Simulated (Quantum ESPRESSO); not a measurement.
**GaP (F-43m): phonons by level of theory**

Wanted: the same phonon run on GaP (F-43m) at several levels.

Program: Quantum ESPRESSO 7.5. Level of theory: DFT LDA, scalar-relativistic, plane waves, PseudoDojo norm-conserving pseudopotentials. Results are calculated unless marked as measured.

**What experiment says.**

“Temperature dependence of the optical phonon reflection band in GaP” (2021, arxiv:2105.06662) quotes from earlier work for GaP, zinc blende (literature value (Ref. 21), 300 K): Raman mode (TO at Gamma) 367.3 cm⁻¹; infrared mode (TO at Gamma) 366.3 ± 0.3 cm⁻¹.

## (1) The starting structure

Symmetry: F-43m, No. 216, cubic system. Conventional cell: a = 5.451 Å, b = 5.451 Å, c = 5.451 Å, α = 90.00°, β = 90.00°, γ = 90.00°. Nearest to Ga lie 4 P at 2.36 Å. Nearest to P lie 4 Ga at 2.36 Å. Farther neighbours are not listed.

As a file:

```cif
data_structure
_symmetry_space_group_name_H-M 'P 1'
_symmetry_Int_Tables_number 1
_cell_length_a 3.8541
_cell_length_b 3.8541
_cell_length_c 3.8541
_cell_angle_alpha 60.000
_cell_angle_beta 60.000
_cell_angle_gamma 60.000
_cell_volume 40.48
loop_
_atom_site_label
_atom_site_type_symbol
_atom_site_fract_x
_atom_site_fract_y
_atom_site_fract_z
_atom_site_occupancy
Ga1 Ga 0.00000 0.00000 0.00000 1
P2 P 0.25000 0.25000 0.25000 1
```

## (2) A first look

A cheap run with smearing and empty bands tells whether the crystal has a gap, which decides between fixed occupations and smearing later on.

Contents of probe.in:

```
&CONTROL
  calculation = 'scf'
  prefix      = 'x'
  outdir      = './tmp'
  pseudo_dir  = './pseudo'
  tprnfor     = .true.
  tstress     = .true.
  verbosity   = 'high'
/
&SYSTEM
  ibrav       = 0
  nat         = 2
  ntyp        = 2
  ecutwfc     = 80.0
  occupations = 'smearing'
  smearing    = 'gaussian'
  degauss     = 0.01
/
&ELECTRONS
  conv_thr         = 1.0d-07
  mixing_beta      = 0.7
  electron_maxstep = 100
/
ATOMIC_SPECIES
 Ga     69.7230  Ga.upf
 P      30.9738  P.upf
CELL_PARAMETERS angstrom
     0.000000000    2.725250000    2.725250000
     2.725250000    0.000000000    2.725250000
     2.725250000    2.725250000    0.000000000
ATOMIC_POSITIONS crystal
 Ga     0.000000000   0.000000000   0.000000000
 P      0.250000000   0.250000000   0.250000000
K_POINTS automatic
 6 6 6 0 0 0
```

The run is started by

```bash
OMP_NUM_THREADS=1 mpirun -n 4 pw.x -nk 4 -in probe.in > probe.out
```

Output:

```text
[banners, grids, parts of the stress and lines that vanish by symmetry left out]
Program PWSCF v.7.5
     Message from routine setup:
     using ibrav=0 with symmetry is DISCOURAGED, use correct ibrav instead
[...]
kinetic-energy cutoff     =      80.0000  Ry
     charge density cutoff     =     320.0000  Ry
     scf convergence threshold =      1.0E-07
[...]
Exchange-correlation= SLA  PW   NOGX NOGC
                           (   1   4   0   0   0   0   0)
[...]
24 Sym. Ops. (no inversion) found
[...]
(     0          1          0      )
                  (     0          0          1      )
[...]
( -0.0000000  1.0000000  0.0000000 )
                  ( -0.0000000  0.0000000  1.0000000 )
[...]
(     1          0         -1      )
                  (     0          0         -1      )
[...]
(  0.0000000  1.0000000 -0.0000000 )
[...]
(     1         -1          0      )
                  (     0         -1          0      )
[...]
(  0.0000000 -0.0000000  1.0000000 )
                  (  0.0000000 -1.0000000  0.0000000 )
[...]
number of k points=    16  Gaussian smearing, width (Ry)=  0.0100
[...]
End of self-consistent calculation
[...]
the Fermi energy is     8.2343 ev
!    total energy              =    -166.69658619 Ry
[...]
convergence has been achieved in   6 iterations
[...]
atom    1 type  1   force =     0.00000000   -0.00000000   -0.00000000
     atom    2 type  2   force =    -0.00000000    0.00000000    0.00000000
[...]
Total force =     0.000000     Total SCF correction =     0.000000
[...]
total   stress  (Ry/bohr**3)                   (kbar)     P=      -29.11
[...]
XML data file, charge density, pseudopotentials, collected wavefunctions

   JOB DONE.
```

It took 3.6 s on 4 MPI ranks of Arm Neoverse V1, shared host; 14 s of CPU time.

Numbers from this step:

```
volume per atom   : 20.24 Å³
pressure          : -2.911 GPa
gap on the k-mesh : 1.498 eV
```

A gap of 1.5 eV opens on this mesh, so the crystal is taken as an insulator; the start stands at -2.9 GPa.

## (3) Relaxation

The relaxation runs at a cutoff a fifth above that of the response, since stress converges more slowly with the basis than frequencies do. Forces and stress are brought to rest with tight thresholds.

Contents of relax.in:

```
&CONTROL
  calculation   = 'vc-relax'
  prefix        = 'x'
  outdir        = './tmp'
  pseudo_dir    = './pseudo'
  tprnfor       = .true.
  tstress       = .true.
  forc_conv_thr = 2.0d-05
  etot_conv_thr = 1.0d-07
  nstep         = 40
/
&SYSTEM
  ibrav       = 0
  nat         = 2
  ntyp        = 2
  ecutwfc     = 96
  occupations = 'fixed'
  nbnd        = 11
/
&ELECTRONS
  conv_thr         = 1.0d-11
  mixing_beta      = 0.7
  electron_maxstep = 100
/
&IONS
/
&CELL
  press_conv_thr = 0.2
/
ATOMIC_SPECIES
 Ga     69.7230  Ga.upf
 P      30.9738  P.upf
CELL_PARAMETERS angstrom
     0.000000000    2.725250000    2.725250000
     2.725250000    0.000000000    2.725250000
     2.725250000    2.725250000    0.000000000
ATOMIC_POSITIONS crystal
 Ga     0.000000000   0.000000000   0.000000000
 P      0.250000000   0.250000000   0.250000000
K_POINTS automatic
 8 8 8 0 0 0
```

The run is started by

```bash
OMP_NUM_THREADS=1 mpirun -n 4 pw.x -nk 4 -in relax.in > relax.out
```

Output:

```text
[banners, grids, parts of the stress and lines that vanish by symmetry left out]
[banner, memory and clock lines left out]
Program PWSCF v.7.5

[...]
kinetic-energy cutoff     =      96.0000  Ry
     charge density cutoff     =     384.0000  Ry
     scf convergence threshold =      1.0E-11
[...]
energy convergence thresh.=      1.0E-07
     force convergence thresh. =      2.0E-05
     press convergence thresh. =      2.0E-01
     Exchange-correlation= SLA  PW   NOGX NOGC
                           (   1   4   0   0   0   0   0)
[...]
24 Sym. Ops. (no inversion) found
[...]
number of k points=    29
[...]
End of self-consistent calculation
[...]
highest occupied, lowest unoccupied level (ev):     7.3597    8.8595
!    total energy              =    -166.69775683 Ry
[...]
convergence has been achieved in  11 iterations
[...]
atom    1 type  1   force =     0.00000000   -0.00000000   -0.00000000
     atom    2 type  2   force =     0.00000000   -0.00000000   -0.00000000
     Total force =     0.000000     Total SCF correction =     0.000000
[...]
total   stress  (Ry/bohr**3)                   (kbar)     P=      -29.10
[...]
number of bfgs steps    =   0
[...]
CELL_PARAMETERS (angstrom)
[...]
ATOMIC_POSITIONS (crystal)
Ga              -0.0000000000       -0.0000000000        0.0000000000
P                0.2500000000        0.2500000000        0.2500000000
[...]
New effective cutoffs (rho, wfc):  386.36   96.94
[...]
End of self-consistent calculation
[...]
highest occupied, lowest unoccupied level (ev):     7.5559    9.0336
!    total energy              =    -166.69839488 Ry
[...]
convergence has been achieved in   7 iterations
[...]
atom    1 type  1   force =     0.00000000    0.00000000   -0.00000000
     atom    2 type  2   force =    -0.00000000   -0.00000000    0.00000000
     Total force =     0.000000     Total SCF correction =     0.000000
[...]
total   stress  (Ry/bohr**3)                   (kbar)     P=      -17.27
[...]
number of bfgs steps    =   1
[...]
CELL_PARAMETERS (angstrom)
[...]
ATOMIC_POSITIONS (crystal)
Ga              -0.0000000000       -0.0000000000        0.0000000000
P                0.2500000000        0.2500000000        0.2500000000
[...]
New effective cutoffs (rho, wfc):  391.89   98.32
[...]
End of self-consistent calculation
[...]
highest occupied, lowest unoccupied level (ev):     7.8428    9.2779
!    total energy              =    -166.69871299 Ry
[...]
convergence has been achieved in   9 iterations
[...]
atom    1 type  1   force =    -0.00000000   -0.00000000    0.00000000
     atom    2 type  2   force =     0.00000000   -0.00000000   -0.00000000
     Total force =     0.000000     Total SCF correction =     0.000000
[...]
total   stress  (Ry/bohr**3)                   (kbar)     P=        1.16
[...]
number of bfgs steps    =   2
[...]
CELL_PARAMETERS (angstrom)
[...]
ATOMIC_POSITIONS (crystal)
[...]
New effective cutoffs (rho, wfc):  391.54   98.24
[...]
End of self-consistent calculation
[...]
highest occupied, lowest unoccupied level (ev):     7.8248    9.2627
!    total energy              =    -166.69871431 Ry
[...]
convergence has been achieved in   7 iterations
[...]
atom    1 type  1   force =     0.00000000   -0.00000000    0.00000000
     atom    2 type  2   force =    -0.00000000    0.00000000   -0.00000000
     Total force =     0.000000     Total SCF correction =     0.000000
[...]
total   stress  (Ry/bohr**3)                   (kbar)     P=       -0.04
[...]
number of bfgs steps    =   3
[...]
small trust_radius: resetting bfgs history
[...]
CELL_PARAMETERS (angstrom)
[...]
ATOMIC_POSITIONS (crystal)
[...]
New effective cutoffs (rho, wfc):  391.55   98.24
[...]
End of self-consistent calculation
[...]
highest occupied, lowest unoccupied level (ev):     7.8251    9.2629
!    total energy              =    -166.69871431 Ry
[...]
convergence has been achieved in   4 iterations
[...]
atom    1 type  1   force =    -0.00000000   -0.00000000   -0.00000000
     atom    2 type  2   force =    -0.00000000    0.00000000   -0.00000000
     Total force =     0.000000     Total SCF correction =     0.000000
[...]
total   stress  (Ry/bohr**3)                   (kbar)     P=       -0.02
[...]
bfgs converged in   5 scf cycles and   4 bfgs steps
[...]
End of BFGS Geometry Optimization
     Final enthalpy           =    -166.6987143098 Ry
     File ./tmp/x.bfgs deleted, as requested
[...]
CELL_PARAMETERS (angstrom)
[...]
ATOMIC_POSITIONS (crystal)
Ga               0.0000000000        0.0000000000       -0.0000000000
P                0.2500000000        0.2500000000        0.2500000000
[...]
Final scf calculation at the relaxed structure.
[...]
kinetic-energy cutoff     =      96.0000  Ry
     charge density cutoff     =     384.0000  Ry
     scf convergence threshold =      1.0E-13
[...]
press convergence thresh. =      2.0E-01
     Exchange-correlation= SLA  PW   NOGX NOGC
                           (   1   4   0   0   0   0   0)
[...]
24 Sym. Ops. (no inversion) found
[...]
number of k points=    29
[...]
End of self-consistent calculation
[...]
highest occupied, lowest unoccupied level (ev):     7.8251    9.2629
!    total energy              =    -166.69871222 Ry
[...]
convergence has been achieved in  12 iterations
[...]
atom    1 type  1   force =    -0.00000000   -0.00000000   -0.00000000
     atom    2 type  2   force =     0.00000000    0.00000000    0.00000000
     Total force =     0.000000     Total SCF correction =     0.000000
[...]
total   stress  (Ry/bohr**3)                   (kbar)     P=       -0.02
[...]
XML data file, charge density, pseudopotentials, collected wavefunctions
```

Run time: 40 s. Hardware: 4 MPI ranks.

The steps of the relaxation:

```tsv
step	energy less that of the first step (eV)	largest force (eV/Å)	pressure (GPa)	volume (Å³)
1	0.0000	0.0000	-2.91	40.48
2	-0.0087	0.0000	-1.73	39.88
3	-0.0130	0.0000	0.12	39.04
4	-0.0130	0.0000	0.00	39.09
5	-0.0130	0.0000	0.00	39.09
6	-0.0130	0.0000	0.00	39.09
```

```tsv
conventional cell, symmetrised	before	after	change
a (Å)	5.451	5.387	-1.2 %
b (Å)	5.451	5.387	-1.2 %
c (Å)	5.451	5.387	-1.2 %
volume (Å³/atom)	20.24	19.55	-3.4 %
```

Final coordinates:

```xyz
2
Lattice="0.0000 2.6937 2.6937 2.6937 0.0000 2.6937 2.6937 2.6937 0.0000" Properties=species:S:1:pos:R:3 pbc="T T T"
Ga    0.0000    0.0000    0.0000
P     1.3469    1.3469    1.3469
```

The last row of the table of steps is pw.x's closing run on a basis chosen anew for the final cell, so its energy can jump.

This step gave:

| Item | Value |
| --- | --- |
| volume per atom | 19.55 Å³ |
| pressure | -0.002 GPa |
| gap on the k-mesh | 1.438 eV |

The volume changes by -3.4 % from the cell with which this run began.

## (4) Ground state

The response is built on this ground state, so it is converged far tighter than an energy would need. With a gap, occupations are fixed, which also allows the response to an electric field.

Contents of scf.in:

```
&CONTROL
  calculation = 'scf'
  prefix      = 'x'
  outdir      = './tmp'
  pseudo_dir  = './pseudo'
  tprnfor     = .true.
  tstress     = .true.
/
&SYSTEM
  ibrav       = 0
  nat         = 2
  ntyp        = 2
  ecutwfc     = 80.0
  occupations = 'fixed'
  nbnd        = 11
/
&ELECTRONS
  conv_thr         = 1.0d-12
  mixing_beta      = 0.7
  electron_maxstep = 100
/
ATOMIC_SPECIES
 Ga     69.7230  Ga.upf
 P      30.9738  P.upf
CELL_PARAMETERS angstrom
     0.000000000    2.693731026    2.693731026
     2.693731026    0.000000000    2.693731026
     2.693731026    2.693731026    0.000000000
ATOMIC_POSITIONS crystal
 Ga     0.000000000   0.000000000   0.000000000
 P      0.250000000   0.250000000   0.250000000
K_POINTS automatic
 8 8 8 0 0 0
```

The run is started by

```bash
OMP_NUM_THREADS=1 mpirun -n 4 pw.x -nk 4 -in scf.in > scf.out
```

Output:

```text
[banners, grids, parts of the stress and lines that vanish by symmetry left out]
[banner, memory and clock lines left out]
Program PWSCF v.7.5

[...]
kinetic-energy cutoff     =      80.0000  Ry
     charge density cutoff     =     320.0000  Ry
     scf convergence threshold =      1.0E-12
[...]
Exchange-correlation= SLA  PW   NOGX NOGC
                           (   1   4   0   0   0   0   0)
[...]
24 Sym. Ops. (no inversion) found
[...]
number of k points=    29
[...]
End of self-consistent calculation
[...]
highest occupied, lowest unoccupied level (ev):     7.8252    9.2629
!    total energy              =    -166.69867242 Ry
[...]
convergence has been achieved in  10 iterations
[...]
atom    1 type  1   force =     0.00000000   -0.00000000   -0.00000000
     atom    2 type  2   force =    -0.00000000    0.00000000    0.00000000
     Total force =     0.000000     Total SCF correction =     0.000000
[...]
total   stress  (Ry/bohr**3)                   (kbar)     P=       -0.29
[...]
XML data file, charge density, pseudopotentials, collected wavefunctions
```

Elapsed: 8.1 s, on 4 MPI ranks; 32 s of CPU time.

Read from the output:

```
pressure : -0.02900 GPa
```

The cell stands at -0.029 GPa, close enough for phonons.

[end of part 1 of 4]

[Host names and launcher messages were left out of these logs when they were recorded.]

[Logs are printed without paths, hosts, clocks, repeated set-up lines and the standing remarks that a program may print on its own settings, such as how far it seeks lower states.]

[Hosts, paths, dates, database ids (printed as entryN), source tags and the programs' standing remarks are cut or masked in the printed files.]
